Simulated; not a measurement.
# LiTiP2O7: paramagnetic NMR shifts

How far does Ti shift the 7Li, 31P and 17O resonances of LiTiP2O7 at 340 K?

Method: DFT, PBEsol+U, plane-wave PAW, default files (PAW set soft_2), collinear spin, scalar-relativistic.

### Step 1. Starting point

The structure is monoclinic, space group P2_1 (No. 4). The conventional cell has a = 4.949 Å, b = 8.288 Å, c = 7.048 Å, α = 90.00°, β = 108.86°, γ = 90.00°. Ti has 6 O at 1.97 to 2.11 Å nearest. P has 4 O at 1.52 to 1.62 Å nearest. P has 4 O at 1.53 to 1.61 Å nearest. Nearest to O lie 1 P at 1.53 Å and 1 Li at 2.00 Å and 1 Ti at 2.09 Å. O has 1 P at 1.53 Å and 1 Li at 2.05 Å and 1 Ti at 2.08 Å nearest. Nearest to O lie 1 P at 1.52 Å and 1 Ti at 1.97 Å. Farther neighbours and most contacts between anions are not listed.

The cell is a computed entry of the Materials Project; it need not be the form that is stable at ambient conditions. The atoms were relaxed beforehand at this level of theory at fixed cell, with all moments parallel.

### Step 2. The ferromagnetic state

With all Ti moments parallel, the spin density at each nucleus is that of the fully magnetised paramagnet. A Hubbard U holds the open shell closer to the ion than the plain functional does, which changes how much spin reaches the ligands.

input.yaml

```yaml
crystal:
  lattice:
    - [4.948646, 0.0, 0.0]
    - [0.0, 8.288106, 0.0]
    - [-2.278037, 0.0, 6.669569]
  atoms:
    - { symbol: Ti, position: [0.793588224, 0.0572630606, 0.2729888811], spin: 1.0 }
    - { symbol: Ti, position: [0.206411776, 0.5572630606, 0.7270111189], spin: 1.0 }
    - { symbol: P, position: [0.2215628996, 0.2669037377, 0.0813235158] }
    - { symbol: P, position: [0.7784371004, 0.7669037377, 0.9186764842] }
    - { symbol: P, position: [0.4051842799, 0.878543262, 0.5299834921] }
    - { symbol: P, position: [0.5948157201, 0.378543262, 0.4700165079] }
    - { symbol: O, position: [0.6066837781, 0.8831251726, 0.4044334627] }
    - { symbol: O, position: [0.7514334647, 0.2167699519, 0.4888371373] }
    - { symbol: O, position: [0.0338142442, 0.7214490739, 0.8538534267] }
    - { symbol: O, position: [0.9661857558, 0.2214490739, 0.1461465733] }
    - { symbol: O, position: [0.4025739271, 0.4010718825, 0.2390132347] }
    - { symbol: O, position: [0.3933162219, 0.3831251726, 0.5955665373] }
    - { symbol: O, position: [0.8651731565, 0.8537127073, 0.1205769728] }
    - { symbol: O, position: [0.1348268435, 0.3537127073, 0.8794230272] }
    - { symbol: O, position: [0.5974260729, 0.9010718825, 0.7609867653] }
    - { symbol: O, position: [0.5914445135, 0.6213291653, 0.9197625579] }
    - { symbol: O, position: [0.2485665353, 0.7167699519, 0.5111628627] }
    - { symbol: O, position: [0.8026293754, 0.5206707515, 0.5089857798] }
    - { symbol: O, position: [0.1973706246, 0.0206707515, 0.4910142202] }
    - { symbol: O, position: [0.4085554865, 0.1213291653, 0.0802374421] }
    - { symbol: Li, position: [0.1732217565, 0.2025062348, 0.662944877] }
    - { symbol: Li, position: [0.8267782435, 0.7025062348, 0.337055123] }
magnetization:
  spin_polarized: true
kpoints:
  mp_grid: { grid: [5, 3, 4] }
scf:
  lower_state_search: "off"
  occupations: { method: fermi_dirac, width: 0.02 }
hamiltonian:
  xc: pbesol
  hubbard: [{ species: Ti, l: d, u_eff: 3 }]
output:
  efg:
    contact_densities: true
    quadrupole_moments_barn: { Ti: 0.302, O: -0.02558, Li: -0.0401 }
  forces: false
  write_density: true
  write_potential: true
  elf: true
  volumetric_format: npy
```

On the command line:

```sh
$ dft run input.yaml --threads 8 --pin off --max-ram 16384MiB --backend cpu --events-out ev --progress --plain --runs-dir out
```

Numbers of over 12 decimals in the logs are rounded to 6 here.

The log of the run:

```text
[a pick of lines, long numbers rounded; other set-up, energy and force rows are left out]
Functional definition: PBEsol
Crystal: 22 atoms, lattice volume = 273.552 Å³
Basis set: ecut = 420 eV, 5353 PW (Γ)
Symmetry: 2 space group operations
Magnetic group: BNS 4.7 (UNI 14), of the structure as read, at distance tolerance 6.5e-5 Å
k-points: 22 of 60 (time reversal used)
Functional: x = pbesol(κ = 0.804, μ = 0.123457), c = pbesol(β = 0.046)
SCF iter   1: F=—  HF=-16190.242366 eV  |F-HF|=—  |Δ(HF+E_count)|=         —  Δρ=5.47e-2 (↑5.47e-2 ↓5.00e-2)  dr2=4.18e1  dr2_m=3.80e-1  M=2.000 μB ∫|m|=2.887 μB  β_m=1.00  ethr=3.10e-3  ⟨swp⟩=7.1  Hψ=18299  notcnv=0  defer=223
preconditioner: auto → Kerker (q_TF=auto, 2.422 Å⁻¹)  [metal: Δε(μ)=0.032 eV  Ē_g=14.155 eV  σ=0.020 eV  W_gap=0.38  n_scr=62 (ndim 8)  ℏωp=24.0 eV  f_vac=0.076  D(μ)=11.11/eV (n_scr^D=90)]
SCF iter   2: F=—  HF=-16184.840371 eV  |F-HF|=—  |Δ(HF+E_count)|=    5.40e0  Δρ=3.40e-2 (↑3.40e-2 ↓3.15e-2)  dr2=1.77e1  dr2_m=6.40e-2  M=2.000 μB ∫|m|=2.698 μB  β_m=0.30  ethr=3.10e-3  ⟨swp⟩=3.0  Hψ=7919  notcnv=0  defer=703
preconditioner: auto → Resta (q_TF=auto, 2.422 Å⁻¹)  ε∞=3.8  [insulator: Δε(μ)=0.555 eV  Ē_g=14.310 eV  σ=0.020 eV  W_gap=1.00  n_scr=62 (ndim 8)  ℏωp=24.0 eV  f_vac=0.076  D(μ)=0.00/eV (n_scr^D=0)  ε∞_Penn≈3.8]
SCF iter   3: F=—  HF=-16181.140399 eV  |F-HF|=—  |Δ(HF+E_count)|=    3.70e0  Δρ=1.59e-2 (↑1.59e-2 ↓1.45e-2)  dr2=2.45e0  dr2_m=6.04e-2  M=2.000 μB ∫|m|=2.462 μB  β_m=0.30  ethr=3.10e-3  ⟨swp⟩=4.8  Hψ=7049  notcnv=0  defer=703
SCF iter   4: F=—  HF=-16180.982376 eV  |F-HF|=—  |Δ(HF+E_count)|=   1.58e-1  Δρ=1.02e-2 (↑1.02e-2 ↓8.14e-3)  dr2=6.68e-1  dr2_m=4.43e-2  M=2.000 μB ∫|m|=2.364 μB  β_m=0.30  ethr=1.83e-3  ⟨swp⟩=3.2  Hψ=5043  notcnv=0  defer=737
SCF iter   5: F=—  HF=-16181.058820 eV  |F-HF|=—  |Δ(HF+E_count)|=   7.64e-2  Δρ=5.54e-3 (↑5.54e-3 ↓3.55e-3)  dr2=1.76e-1  dr2_m=2.42e-2  M=2.000 μB ∫|m|=2.315 μB  β_m=0.30  ethr=4.98e-4  ⟨swp⟩=2.9  Hψ=6475  notcnv=0  defer=737
SCF iter   6: F=—  HF=-16181.166657 eV  |F-HF|=—  |Δ(HF+E_count)|=   1.08e-1  Δρ=4.15e-3 (↑2.52e-3 ↓4.15e-3)  dr2=6.40e-2  dr2_m=1.18e-2  M=2.000 μB ∫|m|=2.304 μB  β_m=1.00  ethr=1.31e-4  ⟨swp⟩=3.0  Hψ=6273  notcnv=0  defer=737
SCF iter   7: F=—  HF=-16181.213715 eV  |F-HF|=—  |Δ(HF+E_count)|=   4.71e-2  Δρ=1.11e-3 (↑9.82e-4 ↓1.11e-3)  dr2=9.78e-3  dr2_m=2.32e-4  M=2.000 μB ∫|m|=2.270 μB  β_m=0.30  ethr=4.78e-5  ⟨swp⟩=3.4  Hψ=8086  notcnv=0  defer=779
SCF iter   8: F=—  HF=-16181.243039 eV  |F-HF|=—  |Δ(HF+E_count)|=   2.93e-2  Δρ=5.06e-4 (↑5.05e-4 ↓5.06e-4)  dr2=1.17e-3  dr2_m=3.27e-4  M=2.000 μB ∫|m|=2.254 μB  β_m=0.30  ethr=7.30e-6  ⟨swp⟩=2.9  Hψ=6687  notcnv=0  defer=779
SCF iter   9: F=—  HF=-16181.255821 eV  |F-HF|=—  |Δ(HF+E_count)|=   1.28e-2  Δρ=4.49e-4 (↑4.49e-4 ↓3.90e-4)  dr2=7.00e-4  dr2_m=2.74e-4  M=2.000 μB ∫|m|=2.244 μB  β_m=0.65  ethr=8.76e-7  ⟨swp⟩=2.2  Hψ=5333  notcnv=0  defer=779
SCF iter  10: F=—  HF=-16181.270117 eV  |F-HF|=—  |Δ(HF+E_count)|=   1.43e-2  Δρ=1.92e-4 (↑1.57e-4 ↓1.92e-4)  dr2=1.15e-4  dr2_m=4.42e-5  M=2.000 μB ∫|m|=2.214 μB  β_m=0.76  ethr=5.22e-7  ⟨swp⟩=2.5  Hψ=6411  notcnv=0  defer=779
[...]
SCF iter  14: F=—  HF=-16181.270661 eV  |F-HF|=—  |Δ(HF+E_count)|=   4.99e-5  Δρ=7.10e-5 (↑7.10e-5 ↓3.16e-5)  dr2=1.19e-5  dr2_m=2.77e-6  M=2.000 μB ∫|m|=2.207 μB  β_m=0.96  ethr=1.07e-8  ⟨swp⟩=2.7  Hψ=6357  notcnv=0  defer=779
SCF iter  15: F=—  HF=-16181.270738 eV  |F-HF|=—  |Δ(HF+E_count)|=   7.61e-5  Δρ=4.97e-5 (↑4.97e-5 ↓1.66e-5)  dr2=5.72e-6  dr2_m=1.42e-6  M=2.000 μB ∫|m|=2.207 μB  β_m=0.76  ethr=8.85e-9  ⟨swp⟩=2.8  Hψ=6329  notcnv=0  defer=779
SCF iter  16: F=—  HF=-16181.270788 eV  |F-HF|=—  |Δ(HF+E_count)|=   5.03e-5  Δρ=3.34e-5 (↑3.34e-5 ↓1.27e-5)  dr2=2.50e-6  dr2_m=6.73e-7  M=2.000 μB ∫|m|=2.207 μB  β_m=0.76  ethr=4.27e-9  ⟨swp⟩=3.0  Hψ=7872  notcnv=0  defer=779
SCF iter  17: F=—  HF=-16181.270822 eV  |F-HF|=—  |Δ(HF+E_count)|=   3.37e-5  Δρ=1.60e-5 (↑1.60e-5 ↓9.13e-6)  dr2=6.31e-7  dr2_m=1.81e-7  M=2.000 μB ∫|m|=2.207 μB  β_m=1.00  ethr=1.86e-9  ⟨swp⟩=3.2  Hψ=8300  notcnv=0  defer=779
SCF iter  18: F=—  HF=-16181.270826 eV  |F-HF|=—  |Δ(HF+E_count)|=   4.34e-6  Δρ=1.47e-5 (↑1.47e-5 ↓1.05e-5)  dr2=1.08e-6  dr2_m=6.04e-8  M=2.000 μB ∫|m|=2.207 μB  β_m=0.96  ethr=4.71e-10  ⟨swp⟩=3.2  Hψ=8518  notcnv=0  defer=779
SCF iter  19: F=—  HF=-16181.270826 eV  |F-HF|=—  |Δ(HF+E_count)|=   1.97e-7  Δρ=8.82e-6 (↑8.82e-6 ↓3.21e-6)  dr2=1.77e-7  dr2_m=4.55e-8  M=2.000 μB ∫|m|=2.207 μB  β_m=0.98  ethr=4.71e-10  ⟨swp⟩=2.0  Hψ=6202  notcnv=0  defer=779
SCF iter  20: F=—  HF=-16181.270827 eV  |F-HF|=—  |Δ(HF+E_count)|=   6.13e-7  Δρ=6.76e-6 (↑6.76e-6 ↓2.34e-6)  dr2=6.82e-8  dr2_m=3.02e-8  M=2.000 μB ∫|m|=2.207 μB  β_m=0.99  ethr=7.46e-11  ⟨swp⟩=16.2  Hψ=24154  notcnv=0
SCF iter  21: F=—  HF=-16181.270827 eV  |F-HF|=—  |Δ(HF+E_count)|=   4.63e-7  Δρ=6.06e-6 (↑6.06e-6 ↓1.98e-6)  dr2=6.89e-8  dr2_m=2.10e-8  M=2.000 μB ∫|m|=2.207 μB  β_m=1.00  ethr=5.09e-11  ⟨swp⟩=3.3  Hψ=10220  notcnv=0
SCF iter  22: F=-16181.270828 eV  HF=-16181.270828 eV  |F-HF|=3.20e-8  |Δ(HF+E_count)|=   6.29e-7  Δρ=4.34e-6 (↑4.34e-6 ↓2.03e-6)  dr2=5.06e-8  dr2_m=9.97e-9  M=2.000 μB ∫|m|=2.207 μB  β_m=1.00  ethr=5.09e-11  ⟨swp⟩=4.4  Hψ=12700  notcnv=0
[...]
atom   4  P  V_zz =    +5.353777   η = 0.0789   by run symmetry: allowed
            electrostatic potential = -1487.983079 V   contact ρ = 15949.698210 e/Å³   contact ρ_s (e/Å³): all electrons +0.287325, valence +0.280431
  atom   5  P  V_zz =    +4.709734   η = 0.1151   by run symmetry: allowed
            electrostatic potential = -1487.725711 V   contact ρ = 15949.873564 e/Å³   contact ρ_s (e/Å³): all electrons +0.275117, valence +0.268290
  atom   6  P  V_zz =    +4.709734   η = 0.1151   by run symmetry: allowed
            electrostatic potential = -1487.725711 V   contact ρ = 15949.873564 e/Å³   contact ρ_s (e/Å³): all electrons +0.275117, valence +0.268290
  atom   7  O  V_zz =    +9.437673   η = 0.2051   by run symmetry: allowed   C_q = -5.8374 MHz
            electrostatic potential = -619.070858 V   contact ρ = 2141.975045 e/Å³   contact ρ_s (e/Å³): all electrons -0.026480, valence -0.035502
  atom   8  O  V_zz =    +8.930932   η = 0.2594   by run symmetry: allowed   C_q = -5.5240 MHz
            electrostatic potential = -619.131112 V   contact ρ = 2142.328621 e/Å³   contact ρ_s (e/Å³): all electrons +0.008920, valence +0.004130
  atom   9  O  V_zz =    +9.276400   η = 0.0541   by run symmetry: allowed   C_q = -5.7377 MHz
            electrostatic potential = -619.379925 V   contact ρ = 2142.288184 e/Å³   contact ρ_s (e/Å³): all electrons -0.069578, valence -0.086325
  atom  10  O  V_zz =    +9.276400   η = 0.0541   by run symmetry: allowed   C_q = -5.7377 MHz
            electrostatic potential = -619.379925 V   contact ρ = 2142.288184 e/Å³   contact ρ_s (e/Å³): all electrons -0.069578, valence -0.086325
  atom  11  O  V_zz =   +12.743543   η = 0.5279   by run symmetry: allowed   C_q = -7.8822 MHz
            electrostatic potential = -618.025061 V   contact ρ = 2141.839670 e/Å³   contact ρ_s (e/Å³): all electrons +0.022130, valence +0.022692
  atom  12  O  V_zz =    +9.437673   η = 0.2051   by run symmetry: allowed   C_q = -5.8374 MHz
            electrostatic potential = -619.070858 V   contact ρ = 2141.975045 e/Å³   contact ρ_s (e/Å³): all electrons -0.026480, valence -0.035502
  atom  13  O  V_zz =    +9.389111   η = 0.2688   by run symmetry: allowed   C_q = -5.8074 MHz
            electrostatic potential = -619.241628 V   contact ρ = 2141.947343 e/Å³   contact ρ_s (e/Å³): all electrons +0.001846, valence -0.000334
  atom  14  O  V_zz =    +9.389111   η = 0.2688   by run symmetry: allowed   C_q = -5.8074 MHz
            electrostatic potential = -619.241628 V   contact ρ = 2141.947343 e/Å³   contact ρ_s (e/Å³): all electrons +0.001846, valence -0.000334
  atom  15  O  V_zz =   +12.743543   η = 0.5279   by run symmetry: allowed   C_q = -7.8822 MHz
            electrostatic potential = -618.025061 V   contact ρ = 2141.839670 e/Å³   contact ρ_s (e/Å³): all electrons +0.022130, valence +0.022692
  atom  16  O  V_zz =    +8.604388   η = 0.3818   by run symmetry: allowed   C_q = -5.3220 MHz
            electrostatic potential = -619.521435 V   contact ρ = 2142.827738 e/Å³   contact ρ_s (e/Å³): all electrons -0.053159, valence -0.048067
  atom  17  O  V_zz =    +8.930932   η = 0.2594   by run symmetry: allowed   C_q = -5.5240 MHz
            electrostatic potential = -619.131112 V   contact ρ = 2142.328621 e/Å³   contact ρ_s (e/Å³): all electrons +0.008920, valence +0.004130
  atom  18  O  V_zz =    +9.023926   η = 0.3328   by run symmetry: allowed   C_q = -5.5815 MHz
            electrostatic potential = -619.120838 V   contact ρ = 2142.053603 e/Å³   contact ρ_s (e/Å³): all electrons +0.000826, valence -0.003661
  atom  19  O  V_zz =    +9.023926   η = 0.3328   by run symmetry: allowed   C_q = -5.5815 MHz
            electrostatic potential = -619.120838 V   contact ρ = 2142.053603 e/Å³   contact ρ_s (e/Å³): all electrons +0.000826, valence -0.003661
  atom  20  O  V_zz =    +8.604388   η = 0.3818   by run symmetry: allowed   C_q = -5.3220 MHz
            electrostatic potential = -619.521435 V   contact ρ = 2142.827738 e/Å³   contact ρ_s (e/Å³): all electrons -0.053159, valence -0.048067
  atom  21  Li V_zz =    +0.163075   η = 0.8113   by run symmetry: allowed   C_q = -0.1581 MHz
            electrostatic potential = -167.388931 V   contact ρ = 92.943492 e/Å³   contact ρ_s (e/Å³): all electrons +0.002704, valence +0.002627
  atom  22  Li V_zz =    +0.163075   η = 0.8113   by run symmetry: allowed   C_q = -0.1581 MHz
            electrostatic potential = -167.388931 V   contact ρ = 92.943492 e/Å³   contact ρ_s (e/Å³): all electrons +0.002704, valence +0.002627
--- Band table (eV; the first three rows and the last of 44) ---
  k-point 0 ↑: bands = ["-52.4099", "-52.4099", "-38.7253", "-38.7247", "-29.0310", "-29.0310", "-28.6549", "-28.6545", "-28.6176", "-28.6169", "-17.5851", "-17.4695", "-16.1673", "-16.1606", "-15.0222", "-14.8873", "-14.4345", "-14.2701", "-14.2387", "-14.1398", "-14.0848", "-14.0502", "-13.8651", "-13.8510", "-6.0411", "-5.9606", "-4.2417", "-3.3860", "-2.7847", "-2.7580", "-2.2933", "-2.1376", "-2.0128", "-1.8583" [...]
  k-point 1 ↑: bands = ["-52.4099", "-52.4099", "-38.7253", "-38.7246", "-29.0310", "-29.0310", "-28.6549", "-28.6545", "-28.6175", "-28.6170", "-17.5611", "-17.4676", "-16.2309", "-16.1876", "-14.9833", "-14.8599", "-14.4016", "-14.2713", "-14.2404", "-14.1422", "-14.1001", "-14.0489", "-13.8645", "-13.8512", "-6.1096", "-6.0341", "-4.1017", "-3.3739", "-2.8287", "-2.7558", "-2.3636", "-2.2491", "-1.9461", "-1.7782" [...]
  k-point 2 ↑: bands = ["-52.4099", "-52.4099", "-38.7253", "-38.7246", "-29.0310", "-29.0310", "-28.6548", "-28.6546", "-28.6174", "-28.6171", "-17.5309", "-17.4709", "-16.2810", "-16.2247", "-14.9452", "-14.8376", "-14.3607", "-14.2699", "-14.2455", "-14.1584", "-14.1031", "-14.0513", "-13.8638", "-13.8515", "-6.1726", "-6.1045", "-3.9302", "-3.4236", "-2.8527", "-2.7495", "-2.3957", "-2.3311", "-1.8907", "-1.7581" [...]
  k-point 21 ↓: bands = ["-51.5393", "-51.5393", "-38.7240", "-38.7238", "-28.7127", "-28.7126", "-27.5404", "-27.5401", "-27.4537", "-27.4532", "-17.4920", "-17.4679", "-16.1667", "-16.1494", "-14.9121", "-14.8926", "-14.4277", "-14.4007", "-14.2206", "-14.1953", "-14.0725", "-14.0569", "-13.9126", "-13.9098", "-6.0266", "-6.0028", "-3.6675", "-3.5411", "-2.8371", "-2.7300", "-2.2671", "-2.1583", "-1.8079", "-1.7468 [...]
Occupation matrices written to <dir>
[key lines of the parts left out:]
SCF converged after 23 iterations
Magnetization: 2.0000 μB (68.0000 up, 66.0000 down)
Free energy (F): -16181.270828 eV
Fermi energy:    6.419595 eV
```

The job ended after 12 s (8 threads of AMD EPYC 9R45, shared host; peak memory 1.9 GiB; 88 s of CPU time).

The cell holds 2.00 μB on 2 Ti, so S = 0.50. The contact field is B = (2μ₀/3) μB ρ_s, 7.769 T for 1 e/Å³, and A_iso = γB/(2πS) sums over all ions. The valence part leaves out the polarisation of the shells that the files keep in the core (H has none; for Li and Na most or all inner electrons count as valence):

```csv
site,atom,atoms in cell,links to Ti,field (T),valence part (T),A_iso (MHz)
Li,21,2,2 Ti through links of 92 to 96° (4),0.0210,0.0204,0.695
P(1),3,2,3 Ti through links of 130° (1) and 145 to 146° (2),2.23,2.18,77.0
P(2),5,2,3 Ti through links of 131 to 138° (3),2.14,2.08,73.7
O(1),7,2,bonded to 1 Ti at 2.09 Å,-0.206,-0.276,2.38
O(2),8,2,bonded to 1 Ti at 2.08 Å,0.0693,0.0321,-0.800
O(3),9,2,bonded to 1 Ti at 1.97 Å,-0.541,-0.671,6.24
O(4),11,2,no Ti within 3.2 Å,0.172,0.176,-1.99
O(5),13,2,bonded to 1 Ti at 2.09 Å,0.0143,-0.00259,-0.166
O(6),16,2,bonded to 1 Ti at 2.02 Å,-0.413,-0.373,4.77
O(7),18,2,bonded to 1 Ti at 2.11 Å,0.00641,-0.0284,-0.0741
```

Spin density in the bc plane at fractional x = 0.206, with atoms of Ti and P and O and Li within 0.2 Å of it.

Ten even steps from '0' (-0.01 e/Å³) to '9' (0.66 e/Å³), each cell a mean:
```
00000000000000000000000
00000000000000000000000
00000000000011000000000
00000000000053000000000
00000000001399510000000
00000000001489410000000
00000000000025100000000
00000000000011000000000
00000000000000000000000
00000000000000000000000
00000000000000000000000
00000000000000000000000
00000000000000000000000
00000000000000000000000
00000000000000000000000
00000000000000000000000
00000000000000000000000
00000000000000000000000
00000000000000000000000
```
Columns run along b (8.3 Å), rows up along c (7.0 Å). Atoms in or near the plane, at fractional coordinates: Ti at (0.56, 0.73), P at (0.27, 0.08), O at (0.72, 0.51), O at (0.02, 0.49), Li at (0.20, 0.66).

(Continued in part 2 of 2.)

[Logs are printed without paths, hosts, clocks, repeated set-up lines and the standing remarks that a program may print on its own settings, such as how far it seeks lower states.]

[Hosts, paths, dates, database ids (printed as entryN), source tags and the programs' standing remarks are cut or masked in the printed files.]
